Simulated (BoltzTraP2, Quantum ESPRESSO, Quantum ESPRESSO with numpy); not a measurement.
**What limits the mobility in BN**

Wanted: Fröhlich constants, polaron energies and a first estimate of mobilities in BN.

Calculated with Quantum ESPRESSO 7.5; DFT LDA, scalar-relativistic, plane waves, PseudoDojo norm-conserving pseudopotentials.

**What experiment says.**

For BN, zinc blende (cubic) (commercial high-pressure high-temperature grown grain, about 200 um), “Strong Confinment of optical fields using localised surface phonon polaritons in cubic Boron Nitride” (2018, arxiv:1812.11146) gives, by Raman scattering, 488 nm excitation: Raman mode (TO phonon at Gamma) 1056 cm⁻¹.

Most raw output is cut from this account.

## Step 1: The structure

The structure is cubic, space group F-43m (No. 216). Conventional cell: a = 3.626 Å, b = 3.626 Å, c = 3.626 Å, α = 90.00°, β = 90.00°, γ = 90.00°. Nearest to B lie 4 N at 1.57 Å. N has 4 B at 1.57 Å nearest. Farther neighbours and most contacts between anions are not listed.

## Step 2: Ground state

The self-consistent density of the unstrained cell, on which its band runs build.

Input file scf.in:

```
&control
   calculation = 'scf'
   prefix = 'x'
   outdir = './tmp'
   pseudo_dir = './pseudo'
   tprnfor = .true.
   tstress = .true.
/
&system
   ibrav = 0
   nat = 2
   ntyp = 2
   ecutwfc = 84.0
   occupations = 'fixed'
   nbnd = 6
/
&electrons
   conv_thr = 1.0d-12
   mixing_beta = 0.7
   electron_maxstep = 100
/
ATOMIC_SPECIES
 B      10.8100  B.upf
 N      14.0070  N.upf
CELL_PARAMETERS angstrom
     0.000000000    1.813001000    1.813001000
     1.813001000    0.000000000    1.813001000
     1.813001000    1.813001000    0.000000000
ATOMIC_POSITIONS crystal
 B      0.000000000   0.000000000   0.000000000
 N      0.250000000   0.250000000   0.250000000
K_POINTS automatic
 12 12 12 0 0 0
```

On the command line:

```console
$ OMP_NUM_THREADS=1 mpirun -n 8 pw.x -nk 8 -in scf.in > scf.out
```

Run time: 2.2 s. Hardware: 8 MPI ranks of Arm Neoverse V2, shared host; peak memory 0.08 GiB; 17 s of CPU time.

This step gave:

```yaml
free_energy: -365.3205 eV
energy_per_atom: -182.6602 eV
volume_per_atom: 5.959 Å³
pressure: -13.90 GPa
gap_on_the_ground_state_mesh: 4.407 eV
```

At this level the gap is 4.41 eV on the k-mesh of the self-consistent run, which can miss the band edges.

## Step 3: Effective masses

The curvature is taken from levels at small steps around each extremum, in 13 directions and at two step lengths.

Input file bands.in:

```
&control
  verbosity = 'high'
   calculation = 'bands'
   prefix = 'x'
   outdir = './tmp'
   pseudo_dir = './pseudo'
/
&system
  nbnd = 12
   ibrav = 0
   nat = 2
   ntyp = 2
   ecutwfc = 84.0
   occupations = 'fixed'
/
&electrons
  diago_full_acc = .true.
  diago_thr_init = 1.0d-9
   conv_thr = 1.0d-12
   mixing_beta = 0.7
   electron_maxstep = 100
/
ATOMIC_SPECIES
 B      10.8100  B.upf
 N      14.0070  N.upf
CELL_PARAMETERS angstrom
     0.000000000    1.813001000    1.813001000
     1.813001000    0.000000000    1.813001000
     1.813001000    1.813001000    0.000000000
ATOMIC_POSITIONS crystal
 B      0.000000000   0.000000000   0.000000000
 N      0.250000000   0.250000000   0.250000000
K_POINTS crystal
 106
   0.000000000 -0.500000000 -0.500000000 1
   0.000000000 -0.488458077 -0.488458077 1
   0.011541923 -0.500000000 -0.488458077 1
   0.011541923 -0.488458077 -0.500000000 1
   0.008161372 -0.491838628 -0.483677256 1
  -0.008161372 -0.491838628 -0.500000000 1
   0.008161372 -0.483677256 -0.491838628 1
  -0.008161372 -0.500000000 -0.491838628 1
      [... 98 more points cut here ...]
```

On the command line:

```console
$ OMP_NUM_THREADS=1 mpirun -n 8 pw.x -nk 8 -in bands.in > bands.out
```

Elapsed: 2.2 s, on 8 MPI ranks; peak memory 0.08 GiB; 17 s of CPU time.

This step gave:

```yaml
gap: 4.407 eV
least_direct_gap_at_the_extrema: 8.702 eV
```

Principal masses from central differences at 0.008 and 0.03 1/Å; none where several bands meet, where no mass tensor could be fitted or where the gap at the point is too small for a parabola; 0.04 and 0.08 1/Å away from Γ, where the plane-wave count jumps with k. Band extrema:

| band | point | k1 | k2 | k3 | valleys in the zone | degeneracy | E - E_VBM (eV) | direct gap there (eV) | m1 (m_e) | m2 (m_e) | m3 (m_e) | DOS mass of one valley (m_e) | conductivity mass (m_e) | non-parabolicity (1/eV) |
| --- | --- | --- | --- | --- | --- | --- | --- | --- | --- | --- | --- | --- | --- | --- |
| conduction | X | 0 | -0.5 | -0.5 | 3 | 1 | 4.407 | 9.293 | 0.301 | 0.301 | 0.911 | 0.436 | 0.388 | - |
| valence | Γ | 0 | 0 | 0 | 1 | 3 | 0 | 8.702 | - | - | - | - | - | - |

The refined gap is 4.407 eV, within a few meV of the value on the ground-state mesh. The valence top is threefold here, which spin–orbit coupling would split.

## Step 4: Deformation potentials

Levels of different cells share no zero. Differences between bands need none; single edges are taken against the potential at the nuclei.

This step: DFT LDA, scalar-relativistic, plane waves, PseudoDojo norm-conserving pseudopotentials (Quantum ESPRESSO with numpy post-processing).

This step gave:

| Quantity | Value |
| --- | --- |
| bulk modulus | 349.7 GPa |
| conduction volume potential | 0.568 eV, from the electrostatic potential at the nuclei |
| valence volume potential | 1.943 eV, from the electrostatic potential at the nuclei |
| C11 | 756.2 GPa |
| C12 | 145.5 GPa |
| C44 | 436 GPa |
| shear deformation potential b | -3.299 eV (Bir-Pikus, valence band at Γ) |
| shear deformation potential d | -2.597 eV (Bir-Pikus, valence band at Γ) |
| Ξu of the X valleys | 17.37 eV, Herring-Vogt Xi_u of that conduction valley |
| effective acoustic potentials | 10.84, 5.98 eV, electrons and holes, as the scattering model takes them: the volume part, with a shear part where a uniaxial potential or b and d were obtained; below cubic symmetry the r.m.s. over the strain directions that were run, each counted once |
| volume deformation potential of the gap | -1.375 eV, dE_gap/dlnV |
| pressure coefficient of the gap | 3.9 meV/GPa |

Central differences at +-0.01; hydro per unit volume strain; trig: xy = yz = xz; mean over a degenerate set; potential at the nuclei: smooth potential under a Gaussian of 0.2 Å, mean over atoms; neither reference gives absolute potentials. Deformation, by row:

| strain | band | point | kx (Å⁻¹) | ky (Å⁻¹) | kz (Å⁻¹) | dE/d(strain), from the electrostatic potential at the nuclei (eV) | the same from the deepest semicore band (eV) | lowest branch less the mean (eV) | highest branch less the mean (eV) |
| --- | --- | --- | --- | --- | --- | --- | --- | --- | --- |
| hydro | conduction | X | -1.733 | 0 | 0 | 0.568 | - | - | - |
| hydro | valence | Γ | 0 | 0 | 0 | 1.943 | - | 0 | 0 |
| zz | conduction | X | -1.733 | 0 | 0 | -5.224 | - | - | - |
| zz | conduction | X | 0 | 0 | -1.733 | 12.15 | - | - | - |
| zz | valence | Γ | 0 | 0 | 0 | 1.945 | - | -6.599 | 3.299 |
| trig | conduction | X | -1.733 | 0 | 0 | 0.142 | - | - | - |
| trig | valence | Γ | 0 | 0 | 0 | -0.047 | - | -8.995 | 4.497 |

One per cent more volume, by uniform scaling, moves the gap of 4.41 eV by -14 meV.

## Step 5: Linear response at Γ

Polar scattering is set by the two dielectric constants and the longitudinal optical modes, which linear response at the zone centre gives.

This step: DFT LDA, scalar-relativistic, plane waves, PseudoDojo norm-conserving pseudopotentials (Quantum ESPRESSO 7.5).

Input file ph.in:

```
phonons
&inputph
   prefix = 'x'
   outdir = './tmp'
   fildyn = 'g.dyn'
   tr2_ph = 1.0d-16
   epsil = .true.
/
0.000000000 0.000000000 0.000000000
```

scf.in is that of step 2.

On the command line:

```console
$ OMP_NUM_THREADS=1 mpirun -n 8 ph.x -nk 8 -in ph.in > ph.out
```

Run time: 12 s. Hardware: 8 MPI ranks; peak memory 0.21 GiB.

Numbers from this step:

```
Γ frequencies : 1.94, 1.94, 1.94, 1021, 1021, 1021 cm⁻¹ (negative: imaginary), no sum rule, no LO-TO term
Γ symmetry    : T_2 G_15 P_4 I+R, T_2 G_15 P_4 I+R, T_2 G_15 P_4 I+R, T_2 G_15 P_4 I+R, T_2 G_15 P_4 I+R, T_2 G_15 P_4 I+R
```

ε∞:

```
4.54 0.00 0.00
0.00 4.54 0.00
0.00 0.00 4.54
```

Born charge (rows field, columns displacement), before the sum rule (e), principal values of the symmetric part by kind of site:

| atom | atoms with these values | low | middle | high | mean |
| --- | --- | --- | --- | --- | --- |
| B1 | 1 | 1.90 | 1.90 | 1.90 | 1.90 |
| N2 | 1 | -1.90 | -1.90 | -1.90 | -1.90 |

In full for B1:

```
1.90 0.00 0.00
0.00 1.90 0.00
0.00 0.00 1.90
```

Normalised displacements of the dynamical-matrix file; no sum rule. Modes at Γ, with each element's share of the kinetic energy:

| mode | frequency (cm⁻¹) | symmetry | B % | N % |
| --- | --- | --- | --- | --- |
| 1 | 1.9 | T_2 G_15 P_4 I+R | 44 | 56 |
| 2 | 1.9 | T_2 G_15 P_4 I+R | 44 | 56 |
| 3 | 1.9 | T_2 G_15 P_4 I+R | 44 | 56 |
| 4 | 1020.6 | T_2 G_15 P_4 I+R | 56 | 44 |
| 5 | 1020.6 | T_2 G_15 P_4 I+R | 56 | 44 |
| 6 | 1020.6 | T_2 G_15 P_4 I+R | 56 | 44 |

Displacements in mode 6 (1020.6 cm⁻¹), the largest set to 1:
```
B1   1.00  0.80  0.00
N2  -0.77 -0.61  0.00
```

The ε∞ is isotropic, 4.54. Mean Born charge (rows field, columns displacement), before the sum rule: B1 1.90, N2 -1.90 e.

## Step 6: Modes, infrared intensities and the static constant

The dynamical matrix is diagonalised with the sum rule, and the modes' dipoles give the ionic part of the static constant.

Input file dynmat.in:

```
&input
   fildyn = 'g.dyn'
   asr = 'simple'
   fileig = 'dynmat.eig'
   lperm = .true.
/
```

On the command line:

```console
$ dynmat.x -in dynmat.in > dynmat.out
```

The job ended after 0.47 s (1 thread; peak memory 0.21 GiB).

This step gave:

```yaml
frequencies: 0, 0, 0, 1021, 1021, 1021 cm⁻¹
```

Unit eigenvectors of the mass-weighted matrix after the sum rule; no LO-TO term. Modes at Γ, with each element's share of the kinetic energy:

| mode | frequency (cm⁻¹) | symmetry | B % | N % |
| --- | --- | --- | --- | --- |
| 1 | 0.0 | T_2 G_15 P_4 I+R | 44 | 56 |
| 2 | 0.0 | T_2 G_15 P_4 I+R | 44 | 56 |
| 3 | 0.0 | T_2 G_15 P_4 I+R | 44 | 56 |
| 4 | 1020.6 | T_2 G_15 P_4 I+R | 56 | 44 |
| 5 | 1020.6 | T_2 G_15 P_4 I+R | 56 | 44 |
| 6 | 1020.6 | T_2 G_15 P_4 I+R | 56 | 44 |

Each mode apart, no LO-TO term. Infrared lines, with heights relative to the strongest:

| position (cm⁻¹) | lines merged | label | IR intensity, relative |
| --- | --- | --- | --- |
| 1021 | 3 | T_2 G_15 P_4 I+R | 100 |

ε₀ (ions relaxed, fixed cell):

```
6.88 0.00 0.00
0.00 6.88 0.00
0.00 0.00 6.88
```

The highest mode in this list at Γ, 1020.6 cm⁻¹, has its largest share on B (56 % of the kinetic energy). The strongest infrared line lies at 1021 cm⁻¹ (T_2 G_15 P_4 I+R).

## Step 7: Zone-centre modes with the field of longitudinal waves

Input file dynmat.in:

```
&input
   fildyn = 'g.dyn'
   asr = 'simple'
   fileig = 'dynmat.eig'
   q(1) = 1.0
   q(2) = 0.0
   q(3) = 0.0
/
```

On the command line:

```console
$ dynmat.x -in dynmat.in > dynmat.out
```

Elapsed: 0.47 s, on 1 thread; peak memory 0.21 GiB.

This step gave:

```yaml
frequencies: 0, 0, 0, 1021, 1021, 1256 cm⁻¹
```

## Step 8: Polaron and mobility models

The masses and dielectric data now enter closed formulas: Feynman's polaron for polar coupling, and, with the potentials and the stiffness, relaxation times for acoustic, polar and impurity scattering.

This step: DFT LDA, scalar-relativistic, plane waves, PseudoDojo norm-conserving pseudopotentials (Quantum ESPRESSO with numpy post-processing).

This step gave:

| Property | Result |
| --- | --- |
| electron hydrogenic level | 112 meV, effective-mass donor or acceptor, conductivity mass and static constant |
| electron bohr radius | 9.38 Å |
| hole hydrogenic level | 178 meV, effective-mass donor or acceptor, conductivity mass and static constant |
| hole bohr radius | 5.88 Å |
| Fröhlich estimate of the gap shift | -174.8 meV, zero-point, weak-coupling estimate |
| Wannier exciton binding | 157, 68.6 meV, with eps_inf and with eps_static |

Parabolic valleys; elastic rates added, polar scattering with in-scattering (Rode's ladder). Electrons at 300 K, model:

| n = N_ionised (cm^-3) | mobility (cm²/Vs) | \|S\| (uV/K) | conductivity (S/cm) | power factor (uW/cm K²) |
| --- | --- | --- | --- | --- |
| 1.00e15 | 2540 | 1048 | 0.408 | 0.448 |
| 1.00e16 | 2010 | 868 | 3.21 | 2.42 |
| 1.00e17 | 1060 | 701 | 16.9 | 8.33 |
| 1.00e18 | 366 | 524 | 58.7 | 16.1 |
| 1.00e19 | 159 | 310 | 254 | 24.4 |
| 1.00e20 | 101 | 113 | 1610 | 20.7 |

Parabolic valleys; elastic rates added, polar scattering with in-scattering (Rode's ladder). Holes at 300 K, model:

| n = N_ionised (cm^-3) | mobility (cm²/Vs) | \|S\| (uV/K) | conductivity (S/cm) | power factor (uW/cm K²) |
| --- | --- | --- | --- | --- |
| 1.00e15 | 1530 | 1145 | 0.245 | 0.322 |
| 1.00e16 | 1270 | 961 | 2.04 | 1.88 |
| 1.00e17 | 721 | 793 | 11.6 | 7.26 |
| 1.00e18 | 248 | 620 | 39.8 | 15.3 |
| 1.00e19 | 86 | 414 | 138 | 23.6 |
| 1.00e20 | 62.5 | 188 | 1000 | 35.3 |

Isotropic Froehlich model, one effective LO mode; binding, v, w, mass and radius near 0 K, while the mobility takes v and w at 300 K. Polarons, by row:

| carrier | Froehlich alpha | alpha hw (meV) | Feynman binding energy (meV) | v | w | model mass v²/w² (band masses) | radius (Å) | Hellwarth mobility at 300 K (cm²/Vs) |
| --- | --- | --- | --- | --- | --- | --- | --- | --- |
| electron | 0.461 | 71.8 | 72.5 | 3 | 2.89 | 1.08 | 28.3 | 1750 |
| hole | 0.664 | 103 | 105 | 3.02 | 2.86 | 1.11 | 16.3 | 729 |

300 K, model. Mobility against carriers; values in cm²/Vs:

| carriers (cm^-3) | electron, mobility | hole, mobility |
| --- | --- | --- |
| 1.0e15 | 2540 | 1530 |
| 1.0e16 | 2010 | 1270 |
| 1.0e17 | 1060 | 721 |
| 1.0e18 | 366 | 248 |
| 1.0e19 | 159 | 86 |
| 1.0e20 | 101 | 62.5 |

Models at n = N_ionised = 1e16 cm^-3; no intervalley or optical deformation scattering. Electron mobility against temperature; values in cm²/Vs:

| temperature (K) | Hellwarth polaron | acoustic | polar optical | impurity | total |
| --- | --- | --- | --- | --- | --- |
| 100 | 1.1e8 | 20800 | 1.6e9 | 5230 | 3410 |
| 150 | 3.8e5 | 11300 | 4.0e6 | 8270 | 3570 |
| 200 | 24600 | 7360 | 2.0e5 | 11600 | 3240 |
| 300 | 1750 | 4010 | 10100 | 18900 | 2010 |
| 400 | 496 | 2600 | 2160 | 27000 | 994 |
| 500 | 240 | 1860 | 822 | 35700 | 516 |
| 700 | 108 | 1120 | 253 | 54600 | 197 |

Models at n = N_ionised = 1e16 cm^-3; no intervalley or optical deformation scattering. The hole mobility by temperature; values in cm²/Vs:

| temperature (K) | Hellwarth polaron | acoustic | polar optical | impurity | total |
| --- | --- | --- | --- | --- | --- |
| 100 | 4.5e7 | 14400 | 6.9e8 | 4120 | 2570 |
| 150 | 1.6e5 | 7820 | 1.7e6 | 6640 | 2640 |
| 200 | 10300 | 5080 | 87300 | 9400 | 2350 |
| 300 | 729 | 2760 | 4390 | 15500 | 1270 |
| 400 | 207 | 1800 | 942 | 22300 | 545 |
| 500 | 100 | 1280 | 358 | 29600 | 261 |
| 700 | 45 | 776 | 110 | 45600 | 93.4 |

Formulas: α = (e²/4πε₀ħ)(1/ε∞ − 1/ε₀)√(m/2ħω) with the density-of-states mass of one valley; Feynman's variational v and w at temperature (Ōsaka), with Hellwarth's mobility on the conductivity mass; acoustic rate ∝ D² kT g(E)/C; Brooks–Herring impurities; elastic rates added at each energy, and the polar term solved with its in-scattering on Rode's ladder of energies E ± ħω; hydrogenic level 13.6 eV · m/ε₀² on the conductivity mass. The relaxation-time rows were computed again from the same inputs, since a first pass had left out the in-scattering and read low.

The models took:

| Quantity | Value |
| --- | --- |
| masses from | DFT LDA, scalar-relativistic, plane waves, PseudoDojo norm-conserving pseudopotentials  |
| coupling from | DFT LDA, scalar-relativistic, plane waves, PseudoDojo norm-conserving pseudopotentials  |
| ε∞ | 4.543  |
| ε static | 6.878  |
| LO energy | 155.7 meV, effective (Hellwarth-Biaggio B) |
| longitudinal modulus | 860.8 GPa |
| potential reference | electrostatic potential at the nuclei  |
| electron DOS mass | 0.436 m_e, one valley and band |
| electron conductivity mass | 0.388 m_e |
| electron valleys or bands | 3  |
| electron deformation potential | 10.84 eV (0.5 at least) |
| hole DOS mass | 0.904 m_e, one valley and band |
| hole conductivity mass | 0.619 m_e |
| hole valleys or bands | 3  |
| hole deformation potential | 5.98 eV (0.5 at least) |

## Step 9: What came out

```yaml
electron_polaron: α = 0.461, binding 72.5 meV, Hellwarth mobility (polar modes) 1750 cm²/Vs at 300 K
hole_polaron: α = 0.664, binding 105 meV, Hellwarth mobility (polar modes) 729 cm²/Vs at 300 K
electron_mobility_model_300_k_1e17_cm_minus3: 1060 cm²/Vs
hole_mobility_model_300_k_1e17_cm_minus3: 721 cm²/Vs
electron_hydrogenic_level: 112 meV, effective-mass donor or acceptor, conductivity mass and static constant
electron_bohr_radius: 9.38 Å
hole_hydrogenic_level: 178 meV, effective-mass donor or acceptor, conductivity mass and static constant
hole_bohr_radius: 5.88 Å
froehlich_estimate_of_the_gap_shift: -174.8 meV, zero-point, weak-coupling estimate
wannier_exciton_binding: 157, 68.6 meV, with eps_inf and with eps_static
```

**Reading.** The relaxation-time mobilities include in-scattering, computed again from the inputs after a first pass without it. Both carriers couple weakly to the polar modes (α under 1), and a band picture holds. The continuum model cannot tell whether a carrier traps itself on a few atoms, as holes do in many halides and oxides. Two models stand side by side: the polaron model dresses the carrier and counts polar modes alone, while the relaxation-time model keeps the bare mass and adds acoustic and impurity scattering, so their mobilities need not agree. Hellwarth's formula also reads low where kT is well under the phonon energy, by about 3kT/2ħω. For electrons at 300 K and 1e16 cm⁻³ the acoustic scattering limits the model's mobility. For holes at 300 K and 1e16 cm⁻³ the acoustic scattering limits the model's mobility. These are closed-form models on parabolic, isotropic bands, good for trends. They leave out intervalley, optical deformation and piezoelectric scattering, so where polar coupling is weak the mobilities can be several times too high, for holes up to ten times. Semilocal functionals usually give gaps that are too small, and light masses that are too light along with them. Without spin–orbit coupling the valence top is threefold; the coupling would split off one band and change the heavy-hole masses.

Computed beside measured:

| quantity | measured | LDA PseudoDojo norm-conserving, Quantum ESPRESSO |
| --- | --- | --- |
| Raman mode, TO phonon at Gamma (cm⁻¹) | 1056 | 1021 (-3.4 %) |

Measured values from arxiv:1812.11146 (2018).

Verdict: The Raman mode is off by -3.4 %: fair agreement. The grades are ours: good and fair within 3 and 7 % for the Raman mode. For Raman mode the calculation has a static lattice, without zero-point motion or thermal motion.

[Launcher and loader lines and one remark on files are left out of these logs.]

[Logs are printed without paths, hosts, clocks, repeated set-up lines and the standing remarks that a program may print on its own settings, such as how far it seeks lower states.]

[Hosts, paths, dates, database ids (printed as entryN), source tags and the programs' standing remarks are cut or masked in the printed files.]
